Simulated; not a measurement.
## The substitutional impurity S_Si in Si (Fd-3m) at charge +2

Wanted: the geometry of S_Si at charge +2 in Si (Fd-3m), and the states that it brings. We take a cell of 216 host atoms with 1 Si taken out and 1 S put in.

Main program and level: unnamed code; plane-wave PAW DFT, PBEsol and HSE06; relaxation and single points of a defect supercell at fixed charge in a uniform background.

Most raw output is cut from this account.

In doubt: the hybrid run may have settled on a false gap or state (step 4), so the values of those runs are not to be relied on.

## 1. The starting structure

The cell holds 216 atoms: 215 Si and 1 S. Cell: a = 16.322 Å, b = 16.322 Å, c = 16.322 Å, α = 90.0°, β = 90.0°, γ = 90.0°. It derives from Si (space group Fd-3m). Nearest the centre at fractional (0.500, 0.500, 0.500): S112 at 0.00 Å, Si105 at 2.36 Å, Si107 at 2.36 Å, Si106 at 2.36 Å, Si108 at 2.36 Å, Si205 at 3.85 Å, Si190 at 3.85 Å, Si143 at 3.85 Å. The cell carries charge +2.

Screening for the image-charge correction: ε∞ = 13.31, ε0 = 13.31, computed on the host (DFPT, PBEsol).

The cell's shortest repeat is 16.3 Å.

## 2. Relaxing the atoms, PBEsol

Random displacements of about 0.05 Å break the site symmetry at the start, so that the relaxation can reach a distorted minimum if there is one. Forces are taken at one point at (¼, ¼, ¼). The cell holds 2 electrons fewer than the neutral one, with a uniform background that keeps it neutral on the whole.

The input, qp2.relax/input.yaml:

```yaml
crystal:
  lattice:
    - [5.44063899, 0.0, 0.0]
    - [0.0, 5.44063899, 0.0]
    - [0.0, 0.0, 5.44063899]
  atoms:
    - { symbol: Si, position: [0.25, 0.25, 0.75] }
    - { symbol: Si, position: [0.25, 0.75, 0.25] }
    - { symbol: Si, position: [0.75, 0.25, 0.25] }
    - { symbol: Si, position: [0.75, 0.75, 0.75] }
    - { symbol: Si, position: [0.0, 0.0, 0.5] }
    - { symbol: Si, position: [0.0, 0.5, 0.0] }
    - { symbol: Si, position: [0.5, 0.0, 0.0] }
    - { symbol: Si, position: [0.5, 0.5, 0.5] }
  supercell: [3, 3, 3]
  defects: [{ substitution: { at: 111, symbol: S } }]
total_charge: 2
basis:
  ecutwfc: 420
  xc_grid: 2
hamiltonian:
  xc: pbesol
kpoints:
  mp_grid: { grid: [1, 1, 1], shift: [0.25, 0.25, 0.25] }
scf:
  occupations: { method: fixed }
  max_iter: 60
output:
  forces: true
  charged_corrections:
    epsilon: 13.31
    static_epsilon: 13.31
    defect_position: [0.5, 0.5, 0.5]
relax:
  f_tol: 0.02
  max_steps: 60
  random_displacement: { amplitude: 0.05, seed: 13 }
checkpoint:
  write: "../qp2.relax.run"
  compress: false
  write_wavefunctions: true
  write_every: 100000
```

Command:

```
$ dft run input.yaml --threads 10 --pin off --max-ram 65945MiB --backend cuda --events-out ev --progress --plain --runs-dir out
```

Wall time 14 s (1 × NVIDIA H100 80GB HBM3 with 10 threads of AMD EPYC 7R13 (Zen 3), shared host); peak memory 3.6 GiB.

Relaxation path:

```
step  energy less that of the first step (eV)  largest force component (eV/Å)
   1                                   0.0000                          1.5019
   2                                  -3.6210                          0.3653
   3                                  -3.8870                          0.0317
   4                                  -3.8885                          0.0076
```

The atoms that moved most (Å, from the sites as typed, ahead of the random displacement):

```csv
atom,dx,dy,dz,length
Si108,0.042,0.042,0.042,0.072
Si106,-0.039,0.033,-0.038,0.064
Si107,0.033,-0.039,-0.038,0.064
Si105,-0.038,-0.039,0.033,0.063
Si109,-0.005,-0.005,-0.040,0.041
Si111,-0.040,-0.004,-0.004,0.040
Si110,-0.005,-0.039,-0.006,0.040
Si119,0.036,-0.001,0.001,0.036
```

The largest force component ends at 0.0076 eV/Å, within the tolerance of 0.02 eV/Å. The energy fell by 3.89 eV, counted from the randomly displaced start.

Neighbours of S112 at the end:

```
 atom  distance (Å)
Si108         2.419
Si105         2.422
Si107         2.422
Si106         2.424
Si190         3.845
Si205         3.846
Si143         3.846
Si119         3.848
Si118         3.848
Si181         3.848
Si182         3.849
Si135         3.849
Si133         3.850
Si111         3.861
Si109         3.861
Si110         3.863
```

## 3. Single point on the relaxed structure

The relaxed structure is kept and the sampling changed to a 2×2×2 shifted mesh. This run also reports how far each state near the gap is spread.

The sampling is now a 2×2×2 shifted mesh.

The input, qp2.semi/input.yaml:

```yaml
crystal:
  checkpoint: "../qp2.relax.run"
  host: checkpoint
total_charge: 2
basis:
  ecutwfc: 420
  xc_grid: 2
hamiltonian:
  xc: pbesol
kpoints:
  mp_grid: { grid: [2, 2, 2], shift: [0.5, 0.5, 0.5] }
scf:
  occupations: { method: fixed }
  max_iter: 60
output:
  forces: true
  charged_corrections:
    epsilon: 13.31
    static_epsilon: 13.31
    defect_position: [0.5, 0.5, 0.5]
  eigenvalues: true
  eigenstates: { localisation: true }
  populations: true
checkpoint:
  read: "../qp2.relax.run"
  write: "../qp2.semi.run"
  compress: false
  write_wavefunctions: false
  write_every: 100000
```

Wall time 36 s (1 × NVIDIA H100 80GB HBM3 with 10 threads); peak memory 9.3 GiB.

Under PBEsol at a 2×2×2 shifted mesh the largest force component on this structure is 0.04 eV/Å.

From eigenstates.tsv, first k-point; energies on the run's zero. The participation number counts the atoms that a state is spread over, of 216; bands count from 0.

| spin | band | energy (eV) | occupation | participation | largest share on | share |
| --- | --- | --- | --- | --- | --- | --- |
| both | 426 | 5.539 | 2.00 | 156.8 | Si51 | 0.01 |
| both | 427 | 5.752 | 2.00 | 178.3 | Si21 | 0.01 |
| both | 428 | 5.752 | 2.00 | 178.3 | Si212 | 0.01 |
| both | 429 | 5.790 | 2.00 | 183.7 | Si44 | 0.01 |
| both | 430 | 5.974 | 2.00 | 205.9 | Si140 | 0.01 |
| both | 431 | 5.974 | 2.00 | 205.8 | Si13 | 0.01 |
| both | 432 | 6.432 | 0.00 | 29.2 | Si106 | 0.09 |
| both | 433 | 6.778 | 0.00 | 168.4 | S112 | 0.02 |
| both | 434 | 6.779 | 0.00 | 169.2 | S112 | 0.02 |
| both | 435 | 6.833 | 0.00 | 137.1 | Si108 | 0.04 |
| both | 436 | 6.904 | 0.00 | 195.7 | Si106 | 0.02 |

Under PBEsol at the first k-point of a 2×2×2 shifted mesh, the highest filled state is spread over 206 of 216 atoms, and the lowest empty one, 0.46 eV above it, is spread over 29 of 216 atoms.

Valence electrons by atom (Löwdin), nearest atoms first, with the excess over far atoms of the same element, which can also hold differences between inequivalent host sites (the log counts sites from 0):

```csv
atom,distance from the centre (Å),electrons,excess
S112,0.01,5.979,-
Si106,2.42,3.817,-0.140
Si107,2.42,3.817,-0.140
Si105,2.42,3.817,-0.139
Si108,2.43,3.817,-0.140
Si135,3.85,3.967,0.010
Si182,3.85,3.967,0.010
Si118,3.85,3.967,0.010
```

## 4. Relaxing the atoms, HSE06

A change of functional changes the forces, most of all where a carrier localises, so the structure is relaxed again under HSE06.

The sampling is now the zone centre alone.

The input, qp2.hrelax/input.yaml:

```yaml
crystal:
  checkpoint: "../qp2.relax.run"
  host: checkpoint
total_charge: 2
basis:
  ecutwfc: 420
  xc_grid: 2
hamiltonian:
  xc: hse06
kpoints:
  mp_grid: { grid: [1, 1, 1] }
scf:
  occupations: { method: fixed }
  max_iter: 60
output:
  forces: true
  charged_corrections:
    epsilon: 13.31
    static_epsilon: 13.31
    defect_position: [0.5, 0.5, 0.5]
relax:
  f_tol: 0.02
  max_steps: 40
  escape_saddle: false
checkpoint:
  read: "../qp2.relax.run"
  write: "../qp2.hrelax.run"
  compress: false
  write_wavefunctions: true
  write_every: 100000
```

Wall time 37 s (1 × NVIDIA H100 80GB HBM3 with 10 threads); peak memory 4.6 GiB.

Step by step:

```csv
step,energy less that of the first step (eV),largest force component (eV/Å)
1,0.0000,0.0431
2,-0.0026,0.0133
```

The atoms that moved most (Å):

```csv
atom,dx,dy,dz,length
S112,-0.007,-0.006,-0.007,0.012
Si106,-0.001,0.008,-0.002,0.008
Si105,-0.001,0.000,0.008,0.008
Si107,0.007,0.000,-0.001,0.007
Si108,-0.004,-0.004,-0.004,0.007
Si135,0.001,0.003,-0.005,0.006
Si101,0.003,0.004,0.003,0.005
Si86,0.003,0.003,0.003,0.005
```

The largest force component ends at 0.0133 eV/Å, within the tolerance of 0.02 eV/Å. The energy fell by 0.00 eV.

Neighbours of S112 at the end:

```
 atom  distance (Å)
Si105         2.423
Si108         2.423
Si107         2.424
Si106         2.425
Si111         3.850
Si109         3.850
Si110         3.850
Si205         3.853
Si143         3.853
Si118         3.853
Si190         3.853
Si133         3.854
Si135         3.854
Si119         3.854
Si182         3.854
Si181         3.854
```

## 5. Single point

This run also reports how far each state near the gap is spread.

The input, qp2.hyb/input.yaml:

```yaml
crystal:
  checkpoint: "../qp2.hrelax.run"
  host: checkpoint
total_charge: 2
basis:
  ecutwfc: 420
  xc_grid: 2
hamiltonian:
  xc: hse06
kpoints:
  mp_grid: { grid: [1, 1, 1] }
scf:
  occupations: { method: fixed }
  max_iter: 60
output:
  forces: true
  charged_corrections:
    epsilon: 13.31
    static_epsilon: 13.31
    defect_position: [0.5, 0.5, 0.5]
  eigenvalues: true
  eigenstates: { localisation: true }
  populations: true
checkpoint:
  read: "../qp2.hrelax.run"
  write: "../qp2.hyb.run"
  compress: false
  write_wavefunctions: false
  write_every: 100000
```

Run time: 24 s. Hardware: 1 × NVIDIA H100 80GB HBM3 with 10 threads; peak memory 4.2 GiB; 72 s of CPU time.

Under HSE06 at the zone centre alone, the highest filled state is spread over 210 of 216 atoms, and the lowest empty one, 0.79 eV above it, is spread over 30 of 216 atoms.

## 6. Single point on the relaxed structure

The energy is taken again at one point at (¼, ¼, ¼), on the same structure.

The sampling is now one point at (¼, ¼, ¼).

The input, qp2.hybq/input.yaml:

```yaml
crystal:
  checkpoint: "../qp2.hrelax.run"
  host: checkpoint
total_charge: 2
basis:
  ecutwfc: 420
  xc_grid: 2
hamiltonian:
  xc: hse06
kpoints:
  mp_grid: { grid: [1, 1, 1], shift: [0.25, 0.25, 0.25] }
scf:
  occupations: { method: fixed }
  max_iter: 60
output:
  forces: true
  charged_corrections:
    epsilon: 13.31
    static_epsilon: 13.31
    defect_position: [0.5, 0.5, 0.5]
  eigenvalues: true
checkpoint:
  read: "../qp2.hrelax.run"
  write: "../qp2.hybq.run"
  compress: false
  write_wavefunctions: false
  write_every: 100000
```

The job ended after 65 s (1 × NVIDIA H100 80GB HBM3 with 10 threads; peak memory 16 GiB; 3.5 min of CPU time).

Under HSE06 at one point at (¼, ¼, ¼) the largest force component on this structure is 0.03 eV/Å. Filled and empty levels lie 1.08 eV apart.

From the caveats of place-levels on the HSE06 run of this state at one point at (¼, ¼, ¼), each cut to its opening words:

- charge +2: how wide its charge is, is not read beside other atoms or cores, and a band state would take no correction

## 7. Results

| Property | Result |
| --- | --- |
| charge | +2 |
| total moment | none, the run has no spin polarisation |
| energy gained in the first finished relaxation of this state as set up | 3.89 eV, from the randomly displaced start |
| largest displacement from the ideal sites (HSE06) | 0.07 Å, counted against the far atoms |
| neighbours of S112 (HSE06) | Si 2.42, Si 2.42, Si 2.42, Si 2.42, Si 3.85, Si 3.85, Si 3.85, Si 3.85, Si 3.85, Si 3.85, Si 3.85, Si 3.85, Si 3.85, Si 3.85 Å |
| correction by place-levels, image charge and alignment (HSE06) | 0.39 eV |
| move of S112 off its site | 0.00 Å |
| highest filled state at the first k-point (PBEsol, 2×2×2 shifted mesh) | spread over 206 of 216 atoms |
| lowest empty state at the first k-point (PBEsol, 2×2×2 shifted mesh) | 0.46 eV above it, spread over 29 of 216 atoms |
| highest filled state at the first k-point (HSE06, zone centre alone) | spread over 210 of 216 atoms |
| lowest empty state at the first k-point (HSE06, zone centre alone) | 0.79 eV above it, spread over 30 of 216 atoms |

What this shows: At charge +2 the cell relaxes by 3.89 eV from its start (a figure that depends in part on that start) in its first finished relaxation; after the last one (HSE06) atoms stand up to 0.07 Å from the ideal sites; at the first k-point (PBEsol, 2×2×2 shifted mesh) the highest filled state is spread over 206 of 216 atoms and the lowest empty one lies 0.46 eV above it. place-levels (HSE06) holds charge +2 at 0 μB, and puts (+2/+1) at 0.54 eV above the valence top, with a gap of 1.12 eV. The energy fell by 3.889 eV from the randomly displaced start; against the sites as typed, Si108 ends farthest off, by 0.07 Å. Under HSE06, first to last step the energy falls by 0.003 eV; the largest move, 0.012 Å, is that of S112. What this leaves open (HSE06 results): no wide search over starts, one cell size, no temperature.

[Logs are printed without paths, hosts, clocks, repeated set-up lines and the standing remarks that a program may print on its own settings, such as how far it seeks lower states.]

[Hosts, paths, dates, database ids (printed as entryN), source tags and the programs' standing remarks are cut or masked in the printed files.]

[A defect's name tells the site on which it was built; relaxed atoms can leave that site.]

[For some hosts the program warned that the k-mesh of the response run may be too coarse for force constants and the static dielectric constant; such warnings are not shown here.]
